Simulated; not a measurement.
# Bi_Zn in ZnO (P6_3mc), charge −1

One charge state (−1) of a substitutional impurity in ZnO (P6_3mc), run in a cell of 72 host atoms with 1 Zn taken out and 1 Bi put in.

Method: plane-wave PAW DFT, r2SCAN; relaxation and single points of a defect supercell at fixed charge in a uniform background.

## (1) Set-up

The cell holds 72 atoms: 35 Zn, 36 O and 1 Bi. Its edges and angles: a = 9.705 Å, b = 9.705 Å, c = 10.424 Å, α = 90.0°, β = 90.0°, γ = 120.0°. It derives from ZnO (space group P6_3mc). Nearest the centre at fractional (0.444, 0.556, 0.500): Bi38 at 0.00 Å, O11 at 1.97 Å, O43 at 1.97 Å, O35 at 1.97 Å, O40 at 1.98 Å, Zn9 at 3.21 Å, Zn41 at 3.21 Å, Zn13 at 3.21 Å. The cell carries charge −1.

Structure file:

```xyz
72
Lattice="9.7047 0.0000 0.0000 -4.8523 8.4045 0.0000 0.0000 0.0000 10.4244" Properties=species:S:1:pos:R:3 pbc="T T T"
Zn    1.6174    0.9338    2.6083
Zn    0.0000    1.8677    0.0022
O     1.6174    0.9338    4.5862
O     0.0000    1.8677    1.9801
Zn    1.6174    0.9338    7.8205
Zn    0.0000    1.8677    5.2144
O     1.6174    0.9338    9.7984
O     0.0000    1.8677    7.1923
Zn    0.0000    3.7353    2.6083
Zn   -1.6174    4.6692    0.0022
O     0.0000    3.7353    4.5862
O    -1.6174    4.6692    1.9801
Zn    0.0000    3.7353    7.8205
Zn   -1.6174    4.6692    5.2144
O     0.0000    3.7353    9.7984
O    -1.6174    4.6692    7.1923
Zn   -1.6174    6.5368    2.6083
Zn   -3.2349    7.4707    0.0022
O    -1.6174    6.5368    4.5862
O    -3.2349    7.4707    1.9801
Zn   -1.6174    6.5368    7.8205
Zn   -3.2349    7.4707    5.2144
O    -1.6174    6.5368    9.7984
O    -3.2349    7.4707    7.1923
Zn    4.8523    0.9338    2.6083
Zn    3.2349    1.8677    0.0022
O     4.8523    0.9338    4.5862
O     3.2349    1.8677    1.9801
Zn    4.8523    0.9338    7.8205
Zn    3.2349    1.8677    5.2144
O     4.8523    0.9338    9.7984
O     3.2349    1.8677    7.1923
Zn    3.2349    3.7353    2.6083
Zn    1.6174    4.6692    0.0022
O     3.2349    3.7353    4.5862
O     1.6174    4.6692    1.9801
Zn    3.2349    3.7353    7.8205
Bi    1.6174    4.6692    5.2144
O     3.2349    3.7353    9.7984
O     1.6174    4.6692    7.1923
Zn    1.6174    6.5368    2.6083
Zn    0.0000    7.4707    0.0022
O     1.6174    6.5368    4.5862
O     0.0000    7.4707    1.9801
Zn    1.6174    6.5368    7.8205
Zn    0.0000    7.4707    5.2144
O     1.6174    6.5368    9.7984
O     0.0000    7.4707    7.1923
Zn    8.0872    0.9338    2.6083
Zn    6.4698    1.8677    0.0022
O     8.0872    0.9338    4.5862
O     6.4698    1.8677    1.9801
Zn    8.0872    0.9338    7.8205
Zn    6.4698    1.8677    5.2144
O     8.0872    0.9338    9.7984
O     6.4698    1.8677    7.1923
Zn    6.4698    3.7353    2.6083
Zn    4.8523    4.6692    0.0022
O     6.4698    3.7353    4.5862
O     4.8523    4.6692    1.9801
Zn    6.4698    3.7353    7.8205
Zn    4.8523    4.6692    5.2144
O     6.4698    3.7353    9.7984
O     4.8523    4.6692    7.1923
Zn    4.8523    6.5368    2.6083
Zn    3.2349    7.4707    0.0022
O     4.8523    6.5368    4.5862
O     3.2349    7.4707    1.9801
Zn    4.8523    6.5368    7.8205
Zn    3.2349    7.4707    5.2144
O     4.8523    6.5368    9.7984
O     3.2349    7.4707    7.1923
```

Known beforehand: the electronic dielectric constant, (5.30, 5.30, 5.34), and the static one, (10.07, 10.07, 10.93), from a response run on this crystal (DFPT, PBEsol) at that run's own cell.

The cell's shortest repeat is 9.7 Å.

Spin is on, and the cell's moment is fixed at 2 μB.

## (2) Geometry, r2SCAN

Each atom starts 0.05 Å or so off its site in a random direction: a symmetric start keeps its symmetry, and would miss off-centre moves and Jahn–Teller distortions. Forces are taken at one point at (¼, ¼, ¼). The cell holds 1 electron more than the neutral one, with a uniform background that keeps it neutral on the whole. The moment is locked at 2 μB to get this spin state; other moments, where tried, are runs of their own.

Input file qm1_M2.relax/input.yaml:

```yaml
crystal:
  lattice:
    - [3.23489549, 0.0, 0.0]
    - [-1.61744775, 2.80150168, 0.0]
    - [0.0, 0.0, 5.2122085]
  atoms:
    - { symbol: Zn, position: [0.66666667, 0.33333333, 0.50041752] }
    - { symbol: Zn, position: [0.33333333, 0.66666667, 0.00041752] }
    - { symbol: O, position: [0.66666667, 0.33333333, 0.87989248] }
    - { symbol: O, position: [0.33333333, 0.66666667, 0.37989248] }
  supercell: [3, 3, 2]
  defects: [{ substitution: { at: 37, symbol: Bi } }]
total_charge: -1
basis:
  ecutwfc: 500
  xc_grid: 2
hamiltonian:
  xc: r2scan
  pseudopotentials: { kind: paw, paw: { folder: soft_1 } }
kpoints:
  mp_grid: { grid: [1, 1, 1], shift: [0.25, 0.25, 0.25] }
magnetization:
  spin_polarized: true
  initial_magnetization: 2
  spin_locking: { lock_magnetization: hard }
scf:
  occupations: { method: fixed }
  max_iter: 60
output:
  forces: true
  charged_corrections: { epsilon: [5.3, 5.3, 5.34], static_epsilon: [10.07, 10.07, 10.93] }
relax:
  f_tol: 0.02
  max_steps: 80
  random_displacement: { amplitude: 0.05, seed: 561 }
checkpoint:
  write: "../qm1_M2.relax.run"
  compress: false
  write_wavefunctions: true
  write_every: 100000
```

On the command line:

```
$ dft run input.yaml --threads 4 --pin off --max-ram 15073MiB --backend cpu --events-out ev --progress --plain --runs-dir out
```

Numbers of over 12 decimals in the logs are rounded to 6 here.

The program printed:

```text
[... repeated set-up lines and file paths are left out, and long positions are rounded to six places ...]
Warning: This run holds its total moment fixed (magnetization.spin_locking.lock_magnetization: hard) and mixes its density by anderson or broyden (scf.mixing.algorithm, typed or taken by auto). [...]
Engine: dft, aarch64-unknown-linux-gnu
Pseudopotentials: kind: paw
Pseudopotential: Zn, paw, valence charge 12, recommended cutoff 500 eV (meta_gga), soft_1/Zn.paw
Pseudopotential: O, paw, valence charge 6, recommended cutoff 500 eV (meta_gga), soft_1/O.paw
Pseudopotential: Bi, paw, valence charge 15, recommended cutoff 500 eV (meta_gga), soft_1/Bi.paw
Functional definition: r2SCAN
  parameter k0 = 0.174
  parameter k1 = 0.065
  parameter a1 = 4.9479
  exchange = r2scan_x(k0 = k0, k1 = k1, a1 = a1)
  correlation = r2scan_c
Crystal: 72 atoms, lattice volume = 850.248 Å³
Basis set: ecut = 500 eV, 21561 PW (Γ), exchange–correlation on 144×144×160 points (8 copies of the dense FFT grid, shifted against one another)
Bands: 399, of which v1, the nominal top of the filled ones, is band 326 counted from 1 (325 counted from 0)
Symmetry: 1 space group operations
k-points: 1
Non-local potential: Zn, projectors of the file, l = 0: 2, l = 1: 2, l = 2: 3, l = 3: 1
Non-local potential: O, projectors of the file, l = 0: 2, l = 1: 2, l = 2: 1
Non-local potential: Bi, projectors of the file, l = 0: 2, l = 1: 2, l = 2: 2, l = 3: 1
PAW form: soft (Blöchl's): semilocal exchange-correlation on the pseudo side does not see the compensation charge
PAW frozen core: Zn, regenerated for the run's functional (the file was generated under x = pbe(κ = 0.804, μ = 0.219515), c = pbe(β = 0.066725))
PAW frozen core: O, regenerated for the run's functional (the file was generated under x = pbe(κ = 0.804, μ = 0.219515), c = pbe(β = 0.066725))
PAW frozen core: Bi, regenerated for the run's functional (the file was generated under x = pbe(κ = 0.804, μ = 0.219515), c = pbe(β = 0.066725))
PAW one-centre angular grid: Zn, 590 points (default); XC on 160 Gauss nodes
PAW one-centre angular grid: O, 302 points (default); XC on 160 Gauss nodes
PAW one-centre angular grid: Bi, 590 points (default); XC on 160 Gauss nodes
Initial density: superposition of atomic densities (chi_scale 0.1, normalization cell, long waves kept (reshape's long-wave potential 0.08 eV rms))
Starting moments: Σ|m| = 2 μB on 72 of 72 sites
Initial wavefunctions: pseudopotential atomic-orbital guess
Functional: x = r2scan, c = r2scan; τ floored in thin density (d = 2e-4 eV/Å³)
SCF iter   1: F=—  HF=-149302.061118 eV  |F-HF|=—  |Δ(HF+E_count)|=         —  Δρ=5.99e-2 (↑5.50e-2 ↓5.99e-2)  dr2=6.15e1  dr2_τ=4.33e-1  dr2_m=5.67e-2  M=2.000 μB ∫|m|=2.002 μB  β_m=1.20  ethr=3.10e-3  ⟨swp⟩=5.0  Hψ=2906  notcnv=0  defer=140
preconditioner: auto → Resta (q_TF=auto, 2.610 Å⁻¹)  ε∞=5.6  [insulator: Δε(μ)=0.192 eV  Ē_g=15.120 eV  n_scr=242 (ndim 8)  ℏωp=32.5 eV  f_vac=0.000  ε∞_Penn≈5.6]
spin=Collinear: Resta preconditioning applied to the charge; magnetization (m = ρ↑ − ρ↓) channel mixes plain (no charge-response kernel on spin).
SCF iter   2: F=—  HF=-149289.689591 eV  |F-HF|=—  |Δ(HF+E_count)|=    1.24e1  Δρ=3.08e-2 (↑3.08e-2 ↓3.03e-2)  dr2=2.01e1  dr2_τ=8.21e-2  dr2_m=1.21e-3  M=2.000 μB ∫|m|=2.041 μB  β_m=1.20  ethr=3.10e-3  ⟨swp⟩=2.0  Hψ=1448  notcnv=0  defer=138  κ⁻¹=1.0e0(r=1)
SCF iter   3: F=—  HF=-149287.624245 eV  |F-HF|=—  |Δ(HF+E_count)|=    2.07e0  Δρ=8.60e-3 (↑8.44e-3 ↓8.60e-3)  dr2=2.47e0  dr2_τ=1.53e-2  dr2_m=3.05e-3  M=2.000 μB ∫|m|=2.072 μB  β_m=1.20  ethr=3.09e-3  ⟨swp⟩=2.5  Hψ=1201  notcnv=0  defer=142  κ⁻¹=2.0e-2(r=2)
SCF iter   4: F=—  HF=-149287.212212 eV  |F-HF|=—  |Δ(HF+E_count)|=   4.12e-1  Δρ=4.38e-3 (↑4.08e-3 ↓4.38e-3)  dr2=4.41e-1  dr2_τ=5.44e-3  dr2_m=3.17e-3  M=2.000 μB ∫|m|=2.084 μB  β_m=1.20  ethr=3.78e-4  ⟨swp⟩=2.0  Hψ=1439  notcnv=0  defer=141  κ⁻¹=9.3e-3(r=3)
SCF iter   5: F=—  HF=-149287.501833 eV  |F-HF|=—  |Δ(HF+E_count)|=   2.90e-1  Δρ=3.44e-3 (↑3.44e-3 ↓3.26e-3)  dr2=1.65e-1  dr2_τ=1.35e-3  dr2_m=1.96e-4  M=2.000 μB ∫|m|=2.089 μB  β_m=1.20  ethr=6.77e-5  ⟨swp⟩=3.0  Hψ=1310  notcnv=0  defer=142  κ⁻¹=8.5e-4(r=4)
SCF iter   6: F=—  HF=-149287.587692 eV  |F-HF|=—  |Δ(HF+E_count)|=   8.59e-2  Δρ=1.19e-3 (↑8.15e-4 ↓1.19e-3)  dr2=2.24e-2  dr2_τ=1.86e-4  dr2_m=5.18e-4  M=2.000 μB ∫|m|=2.089 μB  β_m=1.20  ethr=2.53e-5  ⟨swp⟩=4.0  Hψ=1310  notcnv=0  defer=142  κ⁻¹=3.5e-4(r=5)
SCF iter   7: F=—  HF=-149287.574092 eV  |F-HF|=—  |Δ(HF+E_count)|=   1.36e-2  Δρ=5.01e-4 (↑5.01e-4 ↓4.84e-4)  dr2=5.06e-3  dr2_τ=4.53e-5  dr2_m=8.93e-6  M=2.000 μB ∫|m|=2.088 μB  β_m=1.20  ethr=3.44e-6  ⟨swp⟩=2.0  Hψ=771  notcnv=0  defer=142  κ⁻¹=3.8e-5(r=6)
SCF iter   8: F=—  HF=-149287.575250 eV  |F-HF|=—  |Δ(HF+E_count)|=   1.16e-3  Δρ=3.05e-4 (↑3.05e-4 ↓2.97e-4)  dr2=9.14e-4  dr2_τ=1.11e-5  dr2_m=2.04e-6  M=2.000 μB ∫|m|=2.088 μB  β_m=1.20  ethr=7.76e-7  ⟨swp⟩=2.0  Hψ=1303  notcnv=0  defer=142  κ⁻¹=8.2e-6(r=7)
SCF iter   9: F=—  HF=-149287.581056 eV  |F-HF|=—  |Δ(HF+E_count)|=   5.81e-3  Δρ=2.82e-4 (↑2.82e-4 ↓2.80e-4)  dr2=1.11e-3  dr2_τ=3.74e-6  dr2_m=4.65e-7  M=2.000 μB ∫|m|=2.087 μB  β_m=1.20  ethr=1.40e-7  ⟨swp⟩=2.0  Hψ=1409  notcnv=0  defer=142  κ⁻¹=2.4e-6(r=8)
SCF iter  10: F=—  HF=-149287.581506 eV  |F-HF|=—  |Δ(HF+E_count)|=   4.50e-4  Δρ=1.16e-4 (↑1.16e-4 ↓1.16e-4)  dr2=2.72e-4  dr2_τ=8.94e-7  dr2_m=7.97e-8  M=2.000 μB ∫|m|=2.088 μB  β_m=1.20  ethr=1.40e-7  ⟨swp⟩=3.0  Hψ=1327  notcnv=0  defer=142  κ⁻¹=4.2e-7(r=8)
SCF iter  11: F=—  HF=-149287.581309 eV  |F-HF|=—  |Δ(HF+E_count)|=   1.97e-4  Δρ=5.73e-5 (↑5.73e-5 ↓5.27e-5)  dr2=7.31e-5  dr2_τ=3.45e-7  dr2_m=1.66e-7  M=2.000 μB ∫|m|=2.088 μB  β_m=1.20  ethr=4.18e-8  ⟨swp⟩=2.0  Hψ=1198  notcnv=0  defer=142  κ⁻¹=2.5e-6(r=8)
SCF iter  12: F=—  HF=-149287.581245 eV  |F-HF|=—  |Δ(HF+E_count)|=   6.32e-5  Δρ=1.59e-5 (↑1.59e-5 ↓1.46e-5)  dr2=3.44e-6  dr2_τ=4.56e-8  dr2_m=7.91e-8  M=2.000 μB ∫|m|=2.087 μB  β_m=1.20  ethr=1.53e-9  ⟨swp⟩=3.0  Hψ=2690  notcnv=0  κ⁻¹=4.0e-6(r=8)
SCF iter  13: F=-149287.581248 eV  HF=-149287.581247 eV  |F-HF|=7.49e-7  |Δ(HF+E_count)|=   1.94e-6  Δρ=7.10e-6 (↑6.39e-6 ↓7.10e-6)  dr2=7.54e-7  dr2_τ=1.26e-8  dr2_m=1.42e-8  M=2.000 μB ∫|m|=2.087 μB  ethr=5.27e-10  ⟨swp⟩=3.0  Hψ=1744  notcnv=0
SCF 1 converged in 13 iterations: F = -149287.581248 eV  dr2 = 7.54e-7
  greatest PAW one-centre occupation: 0.989 electrons in one spin orbital (limit 2), on the Bi atom at site 37 (counted from 0), in its partial waves of l = 2
[...]
SCF iter   3: F=—  HF=-149291.991720 eV  |F-HF|=—  |Δ(HF+E_count)|=   3.06e-5  Δρ=1.34e-4 (↑1.30e-4 ↓1.34e-4)  dr2=2.57e-4  dr2_τ=2.32e-6  dr2_m=1.76e-7  M=2.000 μB ∫|m|=2.083 μB  β_m=1.20  ethr=1.00e-7  ⟨swp⟩=2.0  Hψ=1270  notcnv=0  defer=138  κ⁻¹=2.8e-2(r=2)
SCF iter   4: F=—  HF=-149291.991733 eV  |F-HF|=—  |Δ(HF+E_count)|=   1.28e-5  Δρ=2.76e-5 (↑2.76e-5 ↓2.72e-5)  dr2=1.88e-5  dr2_τ=2.22e-7  dr2_m=1.88e-7  M=2.000 μB ∫|m|=2.083 μB  β_m=1.20  ethr=3.94e-8  ⟨swp⟩=2.0  Hψ=1314  notcnv=0  defer=136  κ⁻¹=2.3e-3(r=3)
SCF iter   5: F=—  HF=-149291.992438 eV  |F-HF|=—  |Δ(HF+E_count)|=   7.04e-4  Δρ=1.21e-5 (↑1.21e-5 ↓1.15e-5)  dr2=5.24e-6  dr2_τ=3.32e-8  dr2_m=4.00e-8  M=2.000 μB ∫|m|=2.083 μB  β_m=1.20  ethr=2.89e-9  ⟨swp⟩=2.0  Hψ=1314  notcnv=0  defer=136  κ⁻¹=5.5e-4(r=4)
SCF iter   6: F=—  HF=-149291.992439 eV  |F-HF|=—  |Δ(HF+E_count)|=   1.14e-6  Δρ=7.94e-6 (↑7.64e-6 ↓7.94e-6)  dr2=2.48e-6  dr2_τ=1.31e-8  dr2_m=1.08e-8  M=2.000 μB ∫|m|=2.083 μB  β_m=1.20  ethr=8.04e-10  ⟨swp⟩=2.0  Hψ=1311  notcnv=0  defer=136  κ⁻¹=1.2e-4(r=5)
SCF iter   7: F=—  HF=-149291.992439 eV  |F-HF|=—  |Δ(HF+E_count)|=   3.90e-7  Δρ=2.67e-6 (↑2.67e-6 ↓2.45e-6)  dr2=2.43e-7  dr2_τ=1.69e-9  dr2_m=5.45e-9  M=2.000 μB ∫|m|=2.083 μB  β_m=1.20  ethr=3.81e-10  ⟨swp⟩=2.0  Hψ=1314  notcnv=0  defer=136  κ⁻¹=3.1e-5(r=6)
SCF iter   8: F=-149291.992439 eV  HF=-149291.992439 eV  |F-HF|=5.20e-8  |Δ(HF+E_count)|=   1.94e-8  Δρ=1.67e-6 (↑1.67e-6 ↓1.66e-6)  dr2=6.37e-8  dr2_τ=4.42e-10  dr2_m=1.92e-10  M=2.000 μB ∫|m|=2.083 μB  ethr=1.53e-11  ⟨swp⟩=3.5  Hψ=2396  notcnv=0
SCF 10 converged in 8 iterations: F = -149291.992439 eV  dr2 = 6.37e-8
relax step  10: F+E_penalty+E_count = -149291.99243913 eV  Δ(F+E_penalty+E_count) = -5.357e-4 eV  max|allowed force component| = 1.735e-2 eV/Å  Δτ_max = 0.0079 Å  (8 SCF iters, accepted)
NSCF: frozen V_eff on 1 k-points
the band table was solved once a step of the walk had ended and its energy, with any forces and stress, was formed, with the checks that follow a solve (3107 applications of the Hamiltonian). They found nothing against the state; [...]
iter 1 solved again at ethr=9.78e-12 eV; its pass at ethr=3.10e-3 eV (dr2=6.37e-8 eV) is discarded
SCF iter   1: F=—  HF=-149291.992439 eV  |F-HF|=—  |Δ(HF+E_count)|=         —  Δρ=1.67e-6 (↑1.67e-6 ↓1.66e-6)  dr2=6.37e-8  dr2_τ=4.42e-10  dr2_m=1.92e-10  M=2.000 μB ∫|m|=2.083 μB  β_m=1.20  ethr=9.78e-12  ⟨swp⟩=1.0  Hψ=2214  notcnv=0
SCF iter   2: F=-149291.992439 eV  HF=-149291.992439 eV  |F-HF|=2.96e-8  |Δ(HF+E_count)|=   3.36e-8  Δρ=1.21e-6 (↑1.20e-6 ↓1.21e-6)  dr2=3.50e-8  dr2_τ=2.27e-10  dr2_m=1.07e-11  M=2.000 μB ∫|m|=2.083 μB  ethr=9.77e-12  ⟨swp⟩=3.0  Hψ=2110  notcnv=0
SCF 11 converged in 2 iterations: F = -149291.992439 eV  dr2 = 3.50e-8
NSCF: frozen V_eff on 1 k-points
the band table was solved once a step of the walk had ended and its energy, with any forces and stress, was formed, with the checks that follow a solve (2256 applications of the Hamiltonian). They found nothing against the state; [...]
SCF converged after 2 iterations
Stability not checked: this state was not tested for a lower state beside it, because the mixer in use, unlike msr1, does not test its closes by its own steps (another_mixer; see scf.mixing.algorithm and scf.lower_state_search)
Magnetization: 2.0000 μB (327.0000 up, 325.0000 down)
Absolute magnetization: 2.1095 μB (∫|ρ↑−ρ↓|, with the PAW one-centre terms)
Spin contamination: 0.0049 ħ² per cell (⟨S²⟩ above its minimum at these occupations)
Per-site moments (μB) at R_I (Å): [(0.0017145, 0.807835), (0.00154217, 0.806086), (0.013568, 0.809793), [... 69 left out ...]
Free energy (F): -149291.992439 eV
Harris-Foulkes:  -149291.992439 eV  (|F-HF|=2.96e-8)
Internal energy: -149291.992439 eV  (E = F + TS)
E sigma→0 (E₀):  -149291.992439 eV
Fermi energy:    9.734853 (↑ 9.734853, ↓ 7.284059) eV
--- Per-component energies (eV) ---
  E_band       = 888.980339
  E_kinetic    = 11479.853262
  E_local      = -79041.342824  (includes V_loc(G=0)·N_el)
  E_nonlocal   = 31396.960635
  E_hartree    = 29826.893709
  E_xc         = -5133.928609
  E_vxc        = -5601.500242  (∫ρ·V_xc dr)
  E_paw        = -83776.241938  (= ΣΔE_a)
  E_vpaw       = -17329.665601  (= ΣTr[D̂ρ^β])
  E_aug_tail   = 0.011629  (compensation charges beyond the density's cutoff)
  E_vtau       = 330.876526  (kinetic-family band-sum trace: ∫τ·v_τ [+ j·A + Jᵃ·Aᵃ] dr)
  E_ewald      = -54037.532194
  E_core_change = -6.666109  (= ΣΔE_core)
  E_smearing   = -0.000000  (= −TS)
  E_closure    = 0.000000  (closes the sum)
  E_deformation_potential = -14.457635  (in the stress; not in F)
  Σ components = -149291.992439   (vs F -149291.992439, Δ=0.00e0)
--- Forces (eV/Å), atoms counted from 1 ---
  atom   1  Zn    -0.00126180    -0.00134211     0.00264109
  atom   2  Zn    -0.00187891    -0.00008977     0.00074011
  [... 6 atoms left out ...]
  atom   9  Zn     0.00015743    -0.00212798     0.00071355
  [... 1 atom left out ...]
  atom  11  O      0.01108972    -0.00276662     0.00541355
  [... 1 atom left out ...]
  atom  13  Zn    -0.00573900    -0.00031069     0.00451608
  [... 19 atoms left out ...]
  atom  33  Zn     0.00518451    -0.00348621     0.00261681
  [... 1 atom left out ...]
  atom  35  O     -0.00338859     0.00123873    -0.00396163
  [... 2 atoms left out ...]
  atom  38  Bi    -0.00515820     0.01507159    -0.00865206
  [... 1 atom left out ...]
  atom  40  O      0.00934332    -0.00741617    -0.00867187
  atom  41  Zn     0.00098581    -0.00179429    -0.00345253
  [... 1 atom left out ...]
  atom  43  O      0.00541259    -0.01735937     0.00640889
  [... 1 atom left out ...]
  atom  45  Zn    -0.00290215     0.00286333     0.00229187
  [... 27 atoms left out ...]
  max |Σ_I F_I| component: 1.74e-2 eV/Å
--- Charged-cell corrections in eV (Makov–Payne, q = -1.000 e, ε = [10.070, 10.070, 10.930]) ---
  F (periodic)     = -149291.992439  (uncorrected; the corrections below are reported, never added to it)
  E_corr1          = +0.209311  (monopole, q²α_M/2ε̄L, of the cell on which ε is isotropic)
  F Makov-Payne    = -149291.783128  (F + E_corr1; no measured alignment; for a localised charge, not one spread in a band: unchecked)
  no potential alignment in this run, which stands beside a crystal: run the host's input off dft write-host-input, and read the two finished runs by dft place-levels (neither reads a slab, a wire or a sheet, whose cell leaves a vacuum)
--- Band table (eV) ---
  k-point 0 ↑: bands = ["-15.2028", "-15.1596", "-15.0424", "-15.0348", [... 391 left out ...] "17.9908", "18.0557", "18.0664", "18.1902"]
  k-point 0 ↓: bands = ["-15.1691", "-15.1244", "-14.9556", "-14.9260", [... 391 left out ...] "18.0558", "18.0925", "18.1100", "18.2442"]
--- Relaxed structure (10 steps of the walk, 9 accepted, 0 SCFs on fresh bases) ---
  F+E_penalty+E_count = -149291.99243913 eV   max|allowed force component| = 1.735e-2 eV/Å
  atoms:
    - { symbol: Zn, position: [0.222018, 0.109395, 0.250988] }
    - { symbol: Zn, position: [0.107329, 0.215639, 0.000412] }
    [... 6 atoms left out ...]
    - { symbol: Zn, position: [0.221158, 0.442714, 0.235060] }
    [... 1 atom left out ...]
    - { symbol: O, position: [0.202642, 0.431097, 0.422615] }
    [... 1 atom left out ...]
    - { symbol: Zn, position: [0.208203, 0.439343, 0.764650] }
    [... 19 atoms left out ...]
    - { symbol: Zn, position: [0.556156, 0.443209, 0.236529] }
    [... 1 atom left out ...]
    - { symbol: O, position: [0.566080, 0.432116, 0.421077] }
    [... 2 atoms left out ...]
    - { symbol: Bi, position: [0.438964, 0.567598, 0.529178] }
    [... 1 atom left out ...]
    - { symbol: O, position: [0.442603, 0.555812, 0.755300] }
    - { symbol: Zn, position: [0.557567, 0.779323, 0.233445] }
    [... 1 atom left out ...]
    - { symbol: O, position: [0.570807, 0.800405, 0.420901] }
    [... 1 atom left out ...]
    - { symbol: Zn, position: [0.560570, 0.791068, 0.764801] }
    [... 27 atoms left out ...]
```

Wall time 15 min (4 threads of Arm Neoverse V1, shared host); peak memory 5.1 GiB; 59 min of CPU time.

Relaxation path:

```csv
step,energy less that of the first step (eV),largest force component (eV/Å)
1,0.0000,4.9560
2,-3.2371,1.4043
3,-4.1078,1.0910
4,-4.2959,0.4808
5,-4.3678,0.2688
6,-4.3482,0.8864
7,-4.4048,0.0623
8,-4.4056,0.1033
9,-4.4107,0.0338
10,-4.4112,0.0174
```

Relaxation step 6 was tried and not accepted.

The atoms that moved most (Å, from the sites as typed, ahead of the random displacement, the mean shift of all atoms taken out):

```csv
atom,dx,dy,dz,length
O40,-0.016,0.000,0.681,0.681
Bi38,-0.109,0.099,0.302,0.336
O35,0.165,-0.106,-0.197,0.278
O43,0.041,0.188,-0.199,0.276
O11,-0.123,-0.115,-0.181,0.247
Zn13,-0.109,-0.045,0.150,0.191
Zn45,-0.013,0.109,0.152,0.188
Zn41,0.015,0.010,-0.175,0.176
```

The largest force component ends at 0.0174 eV/Å, within the tolerance of 0.02 eV/Å. The energy fell by 4.41 eV, counted from the randomly displaced start.

Neighbours of Bi38 at the end:

```csv
atom,distance (Å)
O43,2.264
O11,2.283
O40,2.361
O35,2.478
Zn45,3.093
Zn46,3.108
Zn13,3.131
Zn14,3.137
```

(Part 1 of 2 ends here.)

[Logs are printed without paths, hosts, clocks, repeated set-up lines and the standing remarks that a program may print on its own settings, such as how far it seeks lower states.]

[Hosts, paths, dates, database ids (printed as entryN), source tags and the programs' standing remarks are cut or masked in the printed files.]

[A defect's name tells the site on which it was built; relaxed atoms can leave that site.]

[For some hosts the program warned that the k-mesh of the response run may be too coarse for force constants and the static dielectric constant; such warnings are not shown here.]
